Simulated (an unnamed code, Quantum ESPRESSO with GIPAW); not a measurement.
**K2NaYF6: NMR parameters from first principles**

Wanted: NMR shieldings and quadrupolar couplings for each site of K2NaYF6.

Program: Quantum ESPRESSO with GIPAW 8.0dev (patched build). Level of theory: DFT, PBEsol, plane-wave PAW (pslibrary 1.0.0 recipes), scalar-relativistic, GIPAW; a patched development version of the program. Results are calculated unless marked as measured.

## (1) Set-up

Symmetry: Fm-3m, No. 225, cubic system. Conventional cell: a = 8.917 Å, b = 8.917 Å, c = 8.917 Å, α = 90.00°, β = 90.00°, γ = 90.00°. Nearest to Y lie 6 F at 2.16 Å. K has 12 F at 3.15 Å nearest. Nearest to Na lie 6 F at 2.30 Å. Nearest to F lie 1 Y at 2.16 Å and 1 Na at 2.30 Å and 4 K at 3.15 Å. Farther neighbours and most contacts between anions are not listed.

The cell is a computed entry of the Materials Project; it need not be the form that is stable at ambient conditions.

This structure had its atoms relaxed beforehand (DFT, PBEsol, plane-wave PAW, default files (PAW set soft_2), scalar-relativistic, the unnamed code), starting from the database entry, since shieldings follow bond lengths closely.

## (2) Self-consistent run

First the ground state. The response equations take the occupied wavefunctions as exact, so conv_thr is set much tighter than for an energy. No empty states are asked for: the response is solved without them. The mesh has a spacing of 0.41 Å⁻¹ at most. The PAW files were made with ld1.x from the pslibrary 1.0.0 recipes, with GIPAW reconstruction switched on (the recipe of F slightly mended, as the packaged one fails to give a sound file).

The input, run_scf.py:

```python
from ase import Atoms
from ase.calculators.espresso import Espresso, EspressoProfile

atoms = Atoms(
    ['Y', 'K', 'K', 'Na', 'F', 'F', 'F', 'F', 'F', 'F'],
    cell=[
        [0.00000000, 4.45828600, 4.45828600],
        [4.45828600, 0.00000000, 4.45828600],
        [4.45828600, 4.45828600, 0.00000000],
    ],
    scaled_positions=[
        [-0.00000000, -0.00000000, 0.00000000],
        [0.25000000, 0.25000000, 0.25000000],
        [0.75000000, 0.75000000, 0.75000000],
        [0.50000000, 0.50000000, 0.50000000],
        [0.75781610, 0.75781610, 0.24218390],
        [0.75781610, 0.24218390, 0.75781610],
        [0.24218390, 0.75781610, 0.24218390],
        [0.24218390, 0.75781610, 0.75781610],
        [0.24218390, 0.24218390, 0.75781610],
        [0.75781610, 0.24218390, 0.24218390],
    ],
    pbc=True,
)
atoms.calc = Espresso(
    profile=EspressoProfile(command='mpirun -np 4 pw.x -nk 4', pseudo_dir='./'),
    pseudopotentials={
        'Y': 'Y.pbesol-spn-kjpaw_psl.1.0.0-gipaw.UPF',
        'K': 'K.pbesol-spn-kjpaw_psl.1.0.0-gipaw.UPF',
        'Na': 'Na.pbesol-spn-kjpaw_psl.1.0.0-gipaw.UPF',
        'F': 'F.pbesol-n-kjpaw_psl.1.0.0-gipaw.UPF',
    },
    input_data={
        'control': {'calculation': 'scf', 'prefix': 'x', 'outdir': './tmp/'},
        'system': {'ecutwfc': 75, 'ecutrho': 450, 'nbnd': 40},
        'electrons': {'conv_thr': 1.0e-10, 'mixing_beta': 0.7, 'electron_maxstep': 100},
    },
    kpts=(3, 3, 3),
    koffset=(0, 0, 0),
)
print('energy', atoms.get_potential_energy(), 'eV')
```

ASE writes espresso.pwi from it and starts pw.x, whose log goes to espresso.pwo.

The input, espresso.pwi:

```
&CONTROL
   calculation      = 'scf'
   outdir           = './tmp/'
   prefix           = 'x'
   pseudo_dir       = './'
/
&SYSTEM
   nbnd             = 40
   ecutwfc          = 75
   ecutrho          = 450
   ntyp             = 4
   nat              = 10
   ibrav            = 0
/
&ELECTRONS
   electron_maxstep = 100
   conv_thr         = 1e-10
   mixing_beta      = 0.7
/
&IONS
/
&CELL
/
&FCP
/
&RISM
/
ATOMIC_SPECIES
Y 88.90584 Y.pbesol-spn-kjpaw_psl.1.0.0-gipaw.UPF
K 39.0983 K.pbesol-spn-kjpaw_psl.1.0.0-gipaw.UPF
Na 22.98976928 Na.pbesol-spn-kjpaw_psl.1.0.0-gipaw.UPF
F 18.998403163 F.pbesol-n-kjpaw_psl.1.0.0-gipaw.UPF

K_POINTS automatic
3 3 3  0 0 0

CELL_PARAMETERS angstrom
0.00000000000000 4.45828600000000 4.45828600000000
4.45828600000000 0.00000000000000 4.45828600000000
4.45828600000000 4.45828600000000 0.00000000000000

ATOMIC_POSITIONS angstrom
Y 0.0000000000 0.0000000000 0.0000000000  
K 2.2291430000 2.2291430000 2.2291430000  
K 6.6874290000 6.6874290000 6.6874290000  
Na 4.4582860000 4.4582860000 4.4582860000  
F 4.4582860000 4.4582860000 6.7571218184  
F 4.4582860000 6.7571218184 4.4582860000  
F 4.4582860000 2.1594501816 4.4582860000  
F 6.7571218184 4.4582860000 4.4582860000  
F 4.4582860000 4.4582860000 2.1594501816  
F 2.1594501816 4.4582860000 4.4582860000
```

On the command line:

```console
$ python run_scf.py
```

The program printed:

```text
Warning: card &CELL ignored
Warning: card &FCP ignored
Warning: card &RISM ignored

     using ibrav=0 with symmetry is DISCOURAGED, use correct ibrav instead

     bravais-lattice index     =            0
     lattice parameter (alat)  =      11.9147  a.u.
     unit-cell volume          =    1195.9978 (a.u.)^3
     number of atoms/cell      =           10
     number of atomic types    =            4
     number of electrons       =        80.00
     number of Kohn-Sham states=           40
     kinetic-energy cutoff     =      75.0000  Ry
     charge density cutoff     =     450.0000  Ry
     scf convergence threshold =      1.0E-10
     mixing beta               =       0.7000
     number of iterations used =            8  plain     mixing
     Exchange-correlation= SLA-PW-PSX-PSC
                           (   1   4  10   8   0   0   0)
[...]
Y                11.00    88.90584     Y ( 1.00)
     K                 9.00    39.09830     K ( 1.00)
     Na                9.00    22.98977     Na( 1.00)
     F                 7.00    18.99840     F ( 1.00)

     48 Sym. Ops., with inversion, found
[...]
number of k points=     4
[...]
Dense  grid:   192905 G-vectors     FFT dimensions: (  81,  81,  81)

     Smooth grid:   105083 G-vectors     FFT dimensions: (  72,  72,  72)

     Initial potential from superposition of free atoms

     starting charge      79.9527, renormalised to      80.0000
     Starting wfcs are   58 randomized atomic wfcs

     Self-consistent Calculation

     iteration #  1     ecut=    75.00 Ry     beta= 0.70
     Davidson diagonalization with overlap
     ethr =  1.00E-02,  avg # of iterations =  1.0

     total energy              =    -963.23632411 Ry
     estimated scf accuracy    <       1.32960164 Ry

     iteration #  2     ecut=    75.00 Ry     beta= 0.70
     Davidson diagonalization with overlap
     ethr =  1.66E-03,  avg # of iterations =  4.2

     total energy              =    -963.49230568 Ry
     estimated scf accuracy    <       2.00990639 Ry

     iteration #  3     ecut=    75.00 Ry     beta= 0.70
     Davidson diagonalization with overlap
     ethr =  1.66E-03,  avg # of iterations =  3.8

     total energy              =    -963.88855399 Ry
     estimated scf accuracy    <       0.00876329 Ry

[...]
total energy              =    -963.89593916 Ry
[...]
iteration # 12     ecut=    75.00 Ry     beta= 0.70
     Davidson diagonalization with overlap
     ethr =  3.23E-12,  avg # of iterations =  5.0

     total energy              =    -963.89593916 Ry
     estimated scf accuracy    <          1.9E-10 Ry

     iteration # 13     ecut=    75.00 Ry     beta= 0.70
     Davidson diagonalization with overlap
     ethr =  2.33E-13,  avg # of iterations =  4.8

     End of self-consistent calculation
     [one-electron energies left out]

!    total energy              =    -963.89593916 Ry
     total all-electron energy =    -10692.827072 Ry
     estimated scf accuracy    <          7.5E-12 Ry

     The total energy is the sum of the following terms:
     one-electron contribution =    -305.67416634 Ry
     hartree contribution      =     193.07474509 Ry
     xc contribution           =    -111.51098765 Ry
     ewald contribution        =    -356.33319967 Ry
     one-center paw contrib.   =    -383.45233059 Ry

     convergence has been achieved in  13 iterations
[...]
JOB DONE.
```

Elapsed: 46 s, on 4 MPI ranks of Arm Neoverse V1, shared host; peak memory 1.5 GiB.

It converged in 13 cycles to an estimated accuracy of 7e-12 Ry, on 4 irreducible k-points.

(Continued in part 2 of 2.)

[Banner, clock, file and message-heading lines were taken out of the pw.x and gipaw.x logs.]

[Logs are printed without paths, hosts, clocks, repeated set-up lines and the standing remarks that a program may print on its own settings, such as how far it seeks lower states.]

[Hosts, paths, dates, database ids (printed as entryN), source tags and the programs' standing remarks are cut or masked in the printed files.]

[Where no reference line passes its bar on scatter, no shift is given, so a measured shift of this compound may stand uncompared.]
